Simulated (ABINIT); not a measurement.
# A GW run on Ag3SI (Pm-3m) in ABINIT, with inputs changed, part 2 of 2

A base run on Ag3SI (Pm-3m), then changed inputs.

ABINIT 10.8.3; PBEsol and many-body steps on it, plane waves. Known limits of the many-body steps: not at the basis limit; d shell near the gap, gap tends to lie low; no spin-orbit coupling; coarse k mesh.

So far. Step 2 (Screening, 2×2×2 mesh, 112 bands, screening to 114.3 eV): Local fields lower ε∞ by 7 %. On a Γ-centred mesh this coarse the value itself is usually too large, while a short band sum pulls it down. Step 3 (Base): The gap on the mesh goes from 0.67 eV to 1.38 eV, a correction of +0.70 eV.

**5. More bands than the file holds**

Level of this step: G0W0 on PBEsol, plane waves, norm-conserving pseudopotentials (ABINIT).

run.abi

```
acell 3*1.0 Angstrom
rprim 
  4.890000000000 0.000000000000 0.000000000000
  0.000000000000 4.890000000000 0.000000000000
  0.000000000000 0.000000000000 4.890000000000
ntypat 3
znucl 47 16 53
natom 5
typat 1 1 1 2 3
xred 
  0.500000000000 0.500000000000 0.000000000000
  0.000000000000 0.500000000000 0.500000000000
  0.500000000000 0.000000000000 0.500000000000
  0.500000000000 0.500000000000 0.500000000000
  0.000000000000 0.000000000000 0.000000000000
pp_dirpath "pseudos"
pseudos "Ag.upf, S.upf, I.upf"
ecut 37
ngkpt 2 2 2
nshiftk 1
shiftk 0 0 0
kptopt 1
chksymbreak 0
istwfk *1
occopt 1
irdwfk 1
optdriver 4
nband 672
gwcalctyp 0
ecutsigx 37
symsigma 1
nkptgw 2
kptgw 
  0.5000000000 0.5000000000 0.0000000000
  0.0000000000 0.0000000000 0.0000000000
bdgw 
  34 37
  33 38
ecuteps 4.2
irdscr 1
ppmodel 1
indata_prefix "in"
outdata_prefix "out"
tmpdata_prefix "tmp"
```

Command:

```
$ OMP_NUM_THREADS=1 mpirun -n 4 abinit run.abi > log
```

The log of the run:

```text
.Version 10.8.3 of ABINIT. v10.8.2 released Aug 2026.

 Symmetries : space group Pm -3 m (#221); Bravais cP (primitive cubic)
================================================================================
 Values of the parameters that define the memory need of the present run
     intxc =       0    ionmov =       0      iscf =       7    lmnmax =       6
     lnmax =       6     mgfft =      54  mpssoang =       3    mqgrid =    3001
     natom =       5  nloc_mem =       1    nspden =       1   nspinor =       1
    nsppol =       1      nsym =      48    n1xccc =    2501    ntypat =       3
    occopt =       1   xclevel =       2
-    mband =         672        mffmem =           1         mkmem =           1
       mpw =        8480          nfft =      157464          nkpt =           4
================================================================================
  Rough estimation (10% accuracy) of disk space for files :
================================================================================

--------------------------------------------------------------------------------
------------- Echo of variables that govern the present computation ------------
--------------------------------------------------------------------------------
 -outvars: echo values of preprocessed input variables --------
            acell      1.8897261259E+00  1.8897261259E+00  1.8897261259E+00 Bohr

             bdgw          34      37      33      38
      chksymbreak           0
             ecut      3.70000000E+01 Hartree
          ecuteps      4.20000000E+00 Hartree
         ecutsigx      3.70000000E+01 Hartree
          ecutwfn      3.70000000E+01 Hartree
-          fftalg         312
           irdscr           1
           irdwfk           1

[...]
R(1)=  9.2407608  0.0000000  0.0000000  G(1)=  0.1082162  0.0000000  0.0000000
 R(2)=  0.0000000  9.2407608  0.0000000  G(2)=  0.0000000  0.1082162  0.0000000
 R(3)=  0.0000000  0.0000000  9.2407608  G(3)=  0.0000000  0.0000000  0.1082162
 Unit cell volume ucvol=  7.8908389E+02 bohr^3
 Angles (23,13,12)=  9.00000000E+01  9.00000000E+01  9.00000000E+01 degrees

--- Pseudopotential description ------------------------------------------------
- Ag Generated using ONCVPSP code by D. R. Hamann
- 47.00000  19.00000  180301                  znucl, zion, pspdat
12 -116133 2 -1 1538                          pspcod,pspxc,lmax,lloc,mmax
     nproj     2     2     2
  pspatm : epsatm=   27.64581140
         --- l  ekb(1:nproj) -->
[...]
pspatm: atomic psp has been read  and splines computed

- S Generated using ONCVPSP code by D. R. Hamann
- 16.00000   6.00000  180301                  znucl, zion, pspdat
12 -116133 2 -1 1146                          pspcod,pspxc,lmax,lloc,mmax
     nproj     2     2     2
  pspatm : epsatm=    8.71840686
         --- l  ekb(1:nproj) -->
[...]
pspatm: atomic psp has been read  and splines computed

- I Generated using ONCVPSP code by D. R. Hamann
- 53.00000   7.00000  180301                  znucl, zion, pspdat
12 -116133 2 -1 1182                          pspcod,pspxc,lmax,lloc,mmax
     nproj     2     2     2
  pspatm : epsatm=   18.14238455
         --- l  ekb(1:nproj) -->
[...]
1    4.063749    0.754139
             2    4.149534    0.722940
 pspatm: atomic psp has been read  and splines computed

   7.68587579E+03                                ecore*ucvol(ha*bohr**3)
--------------------------------------------------------------------------------

--- !ERROR
message: |
    Number of bands stored WFK file is less than required.
    WFK mband: 246, self-energy nband: 672

--- !ERROR
message: |
    Number of bands stored WFK file is less than required.
    WFK mband: 246, self-energy nband: 672

--- from the log ---
Number of bands stored WFK file is less than required.
    WFK mband: 246, self-energy nband: 672
```

The job ended after 5.7 s (4 MPI ranks of Intel Xeon Platinum 8175M at 2.50GHz (Skylake/Cascade Lake), shared host; peak memory 0.21 GiB).

The run stopped with an error after 5.7 s.

The program's words: Number of bands stored WFK file is less than required. WFK mband: 246, self-energy nband: 672

The fault put into this input: more bands than the file holds.

**6. The runs together**

Times are wall times on 4 MPI ranks of Intel Xeon Platinum 8175M at 2.50GHz (Skylake/Cascade Lake), shared host, good to a factor of about two. A run's time includes the screening step that it read.

```
            run   mesh  bands  screening cutoff (eV)  DFT gap (eV)  gap on the mesh (eV)  direct (eV)  ε∞ used  time
           base  2×2×2    112                  114.3         0.674                 1.377        1.599    22.47  85 s
exchange cutoff  2×2×2    112                  114.3         0.674                 1.228        1.228    22.47  79 s
```

**7. Results**

```yaml
base: 1.377 eV
exchange_cutoff: 1.228 eV
known_limits: not at the basis limit; d shell near the gap, gap tends to lie low; no spin-orbit coupling; coarse k mesh
```

**Reading.** Exchange cutoff: −0.149 eV against base (keys changed: ecutsigx). Bands and cutoff are finite, so the gap is not at the basis limit. The miss can reach some tenths of an eV and take either sign; the mesh is an error of its own. In the G0W0 runs levels were corrected at 2 k points alone, so a gap called «on the mesh» is the least over those, and an edge elsewhere would be missed. The 2×2×2 mesh is coarse for this cell, which bears on the long-range parts of exchange and screening. A d shell, filled or nearly so, lies near the gap. One-shot GW converges very slowly in bands there, not always from below, and on a semilocal start the gap tends to come out low; starts rich in exact exchange can overshoot instead. The many-body steps are scalar-relativistic: spin-orbit coupling is not in them.

[Paths, hosts, dates, memory and timing lines, banners, echoed tables and standing remarks are left out of the program output.]

[Logs are printed without paths, hosts, clocks, repeated set-up lines and the standing remarks that a program may print on its own settings, such as how far it seeks lower states.]

[Runs of the session that timed out or met a known fault of the program may be left out.]

[Hosts, paths, dates, database ids (printed as entryN), source tags and the programs' standing remarks are cut or masked in the printed files.]

[G0W0 gaps are taken among the corrected bands and points alone; a level outside them can change the order at an edge.]

[Where the unnamed code stands beside ABINIT at settings called matched, ABINIT's density can come from a denser mesh and the files from another edition; pairs whose starting gaps differed by over 0.03 eV were left out, so agreement reads better than it is.]
